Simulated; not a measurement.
## TiS2 (model structure) sheet: optical absorption

Wanted: the polarisability per area and the absorbance of a TiS2 (model structure) sheet. The cell was made here by substitution or stacking, whether or not such a phase is known.

Program: an electronic-structure code. Level of theory: DFT, PBE, plane-wave PAW, default files, scalar-relativistic, independent-particle optical response without local fields. Results are calculated unless marked as measured.

Report form: the programs' logs are mostly left out.

### Step 1. The structure

The cell holds 3 atoms: 1 Ti and 2 S. Its edges and angles: a = 3.297 Å, b = 3.297 Å, c = 29.515 Å, α = 90.0°, β = 90.0°, γ = 120.0°. All Se replaced by S in a single layer of TiSe2. Vacuum lies along c. The height across the vacuum is the one that the program set for its solve, not the one typed.

### Step 2. Relaxation

The structure was built or cut out here, so it is relaxed before any spectrum is computed.

This step: DFT, PBE, plane-wave PAW, default files, scalar-relativistic, relaxation.

Contents of input.yaml:

```yaml
crystal:
  lattice:
    - [3.29732, 0.0, 0.0]
    - [-1.64866, 2.85556289, 0.0]
    - [0.0, 0.0, 19.0644416]
  atoms:
    - { symbol: Ti, position: [0.33333333, 0.66666667, 0.5] }
    - { symbol: S, position: [0.0, 0.0, 0.57494559] }
    - { symbol: S, position: [0.66666667, 0.33333333, 0.42505441] }
  periodic: [true, true, false]
kpoints:
  mp_grid: { grid: [9, 9, 1] }
scf:
  occupations: { method: fermi_dirac, width: 0.05 }
hamiltonian:
  xc: pbe
  pseudopotentials: { kind: paw }
output:
  forces: true
  stress: true
relax:
  f_tol: 0.02
  max_steps: 50
  cell: {}
```

On the command line:

```bash
dft run input.yaml --threads 4 --pin off --max-ram 8192MiB --backend cpu --events-out ev --progress --plain --runs-dir out
```

It took 6.1 s on 4 threads of Arm Neoverse V1, shared host; peak memory 0.56 GiB.

With the open boundary the program solves in a cell lengthened to 29.5 Å along the normal; volumes below are of that cell.

Relaxation path:

```csv
step,energy less that of the first step (eV),largest force component (eV/Å),volume (Å³)
1,0.0000,0.5516,277.91
2,-0.0819,0.1450,291.96
3,-0.0880,0.0025,296.45
4,-0.0881,0.0201,297.83
5,-0.0881,0.0003,297.51
6*,-0.0885,0.0002,297.51
```

Relaxation steps marked * repeat the geometry before them on a plane-wave basis chosen anew for their cell, so energy and pressure can jump there.

The run keeps the 12 symmetry operations that it works with, so distortions that break them were not tested.

```csv
cell as run,before,after,change
a (Å),3.297,3.412,+3.5 %
b (Å),3.297,3.412,+3.5 %
```

The relaxed structure:

```xyz
3
Lattice="3.4117 0.0000 0.0000 -1.7058 2.9546 0.0000 0.0000 0.0000 29.5152" Properties=species:S:1:pos:R:3
Ti    0.0000    1.9697    9.5322
S     0.0000    0.0000   10.9538
S     1.7058    0.9849    8.1106
```

The relaxation ends with a largest force component of 1.9e-4 eV/Å.

### Step 3. Ground state and bands

First the ground state: is it a metal or has it a gap?

This step: DFT, PBE, plane-wave PAW, default files, scalar-relativistic, ground state.

The cell differs from the one that the last finished run ended in (c 29.515 → 17.840 Å).

Contents of input.yaml:

```yaml
crystal:
  lattice:
    - [3.4116553652, 0.0, 0.0]
    - [-1.7058276826, 2.9545802152, 0.0]
    - [0.0, 0.0, 17.84]
  atoms:
    - { symbol: Ti, position: [0.3333333333, 0.6666666667, 0.5] }
    - { symbol: S, position: [0.0, 0.0, 0.5796865468] }
    - { symbol: S, position: [0.6666666667, 0.3333333333, 0.4203134532] }
kpoints:
  mp_grid: { grid: [9, 9, 1] }
  band_path:
    path:
      - [0.0, 0.0, 0.0]
      - [0.5, 0.0, 0.0]
      - [0.33333333, 0.33333333, 0.0]
      - [0.0, 0.0, 0.0]
    npoints: 20
scf:
  occupations: { method: fermi_dirac, width: 0.05 }
  n_extra_bands: 7
hamiltonian:
  xc: pbe
  pseudopotentials: { kind: paw }
output:
  forces: true
  stress: true
  populations: true
  write_bands: true
```

The job ended after 1.7 s (4 threads; peak memory 0.46 GiB).

Read-outs, printed or worked out from the files:

```
free energy                  : -4307.6915 eV
Fermi energy                 : -1.444 eV
electrons                    : 24
symmetry operations          : 12
gap on the path              : 0.05521 eV
least direct gap on the path : 0.4340 eV
```

The gap, 0.06 eV, is so small that the occupations stay smeared, and the carriers that the smearing makes get a Drude term.

Electronic bands along the path, in eV, zero at the Fermi level; v1 is the highest filled band, c1 the lowest empty one:

```csv
point,v4,v3,v2,v1,c1,c2,c3,c4
Γ,-2.77,-1.42,0.01,0.01,0.44,0.44,1.08,3.60
halfway,-2.89,-2.62,-1.21,-1.05,0.38,1.46,1.70,2.89
M,-2.84,-2.73,-1.93,-1.40,0.06,1.47,1.86,3.58
halfway,-2.94,-2.80,-2.35,-2.02,0.73,1.54,1.72,3.07
K,-4.03,-2.65,-2.40,-2.40,1.12,1.60,1.60,3.20
halfway,-3.22,-2.49,-2.03,-1.08,0.78,1.28,1.80,2.82
Γ,-2.77,-1.42,0.01,0.01,0.44,0.44,1.08,3.60
```

### Step 4. Spectrum

With the density converged, the vertical transitions are summed over the zone.

This step: DFT, PBE, plane-wave PAW, default files, scalar-relativistic, independent-particle optical response without local fields.

input.yaml, the sections that differ from step 3:

```yaml
kpoints:
  mp_grid: { grid: [12, 12, 1] }
scf:
  occupations: { method: fermi_dirac, width: 0.05 }
output:
  optics:
    e_range: [0, 12]
    de: 0.05
    sigma: 0.15
    drude_damping: 0.1
    nscf_kmesh: { grid: [21, 21, 1] }
    bands: { spectra_wanted_up_to: 12 }
# crystal, hamiltonian: as in step 3
```

The job ended after 28 s (4 threads; peak memory 1.4 GiB; 1.8 min of CPU time).

This step gave:

```
strongest absorbance peak                           : 1.601 eV
peak absorbance                                     : 16.61 %
bands summed                                        : 45
spectra valid up to                                 : 17.49 eV
program's estimate of the k-sum error in Im epsilon : 0.01 %
electrons in the f-sum                              : 16.97
```

The absorbance of the free sheet, E ∥ x or y has structure finer than the step of the table below, so its rows give means over 0.5 eV, whole bins alone (the curve runs from 0.3 to 12 eV). Peaks (eV: height): 1.60: 16.6, 3.90: 15.8, 7.95: 7.35, 10.35: 15.3.

Table of absorbance of the free sheet, E ∥ x or y by photon energy; means over each step:

```csv
photon energy (eV),"absorbance of the free sheet, E ∥ x or y (%)"
1.0,3.95
1.5,12.1
2.0,6.77
2.5,3.16
3.0,5.57
3.5,8.23
4.0,14.6
4.5,12.6
5.0,11.7
5.5,8.98
6.0,5.92
6.5,4.72
7.0,2.76
7.5,2.76
8.0,6.32
8.5,5.32
9.0,8.69
9.5,10.3
10.0,13.1
10.5,14.1
11.0,12.5
11.5,10.7
```

The Im polarisability per area, E ∥ x or y has structure finer than the step of the table below, so its rows give means over 0.5 eV, whole bins alone (the curve runs from 0.3 to 12 eV). Peaks (eV: height): 1.60: 19.7, 3.90: 7.60, 10.35: 2.76.

Im polarisability per area, E ∥ x or y against photon energy; means over each step:

```csv
photon energy (eV),"Im polarisability per area, E ∥ x or y (Å)"
1.0,6.45
1.5,14.4
2.0,5.96
2.5,2.07
3.0,3.08
3.5,4.03
4.0,6.76
4.5,5.08
5.0,4.19
5.5,2.83
6.0,1.67
6.5,1.20
7.0,0.643
7.5,0.594
8.0,1.33
8.5,1.04
9.0,1.67
9.5,1.90
10.0,2.37
10.5,2.47
11.0,2.06
11.5,1.65
```

The Re polarisability per area, E ∥ x or y by photon energy:

```csv
photon energy (eV),"Re polarisability per area, E ∥ x or y (Å)"
0.5,11.3
1.0,9.09
1.5,10.1
2.0,-3.36
2.5,0.483
3.0,2.50
3.5,3.02
4.0,0.477
4.5,-0.954
5.0,-1.55
5.5,-1.95
6.0,-2.02
6.5,-0.940
7.0,-0.772
7.5,0.250
8.0,0.0446
8.5,0.403
9.0,0.898
9.5,0.448
10.0,0.304
10.5,-0.727
11.0,-0.987
11.5,-1.01
12.0,-0.890
```

### Step 5. Summary of results

| Property | Result |
| --- | --- |
| gap on the path | 0.0552 eV |
| least direct gap on the path | 0.434 eV |
| strongest absorbance peak | 1.60 eV |
| peak absorbance | 16.6 % |

At this level (PBE, independent particles) the TiS2 sheet is metallic or nearly so and absorbs 4.0 % of green light at normal incidence. In the base run the highest peak of the absorbance, the carriers’ rise at the lowest energies apart, is 16.6 % of normally incident light, at 1.60 eV (E ∥ x, up to 12 eV). The carriers' damping of 0.1 eV is typed, not computed; it shapes the response at the lowest energies. The run has no spin polarisation; magnetic order or correlation, untested here, could change the spectrum. In the base run the cell is 17.8 Å high, and the in-plane polarisability is (ε − 1) times that height over 4π; a run in another cell uses its own height. The gap is so small that the smearing puts carriers across it; at a true gap they would be absent, and excitons are missing too. The Fermi-Dirac width of 0.05 eV acts as an electron temperature of 580 K in the carriers' term.

[Logs are printed without paths, hosts, clocks, repeated set-up lines and the standing remarks that a program may print on its own settings, such as how far it seeks lower states.]

[Hosts, paths, dates, database ids (printed as entryN), source tags and the programs' standing remarks are cut or masked in the printed files.]
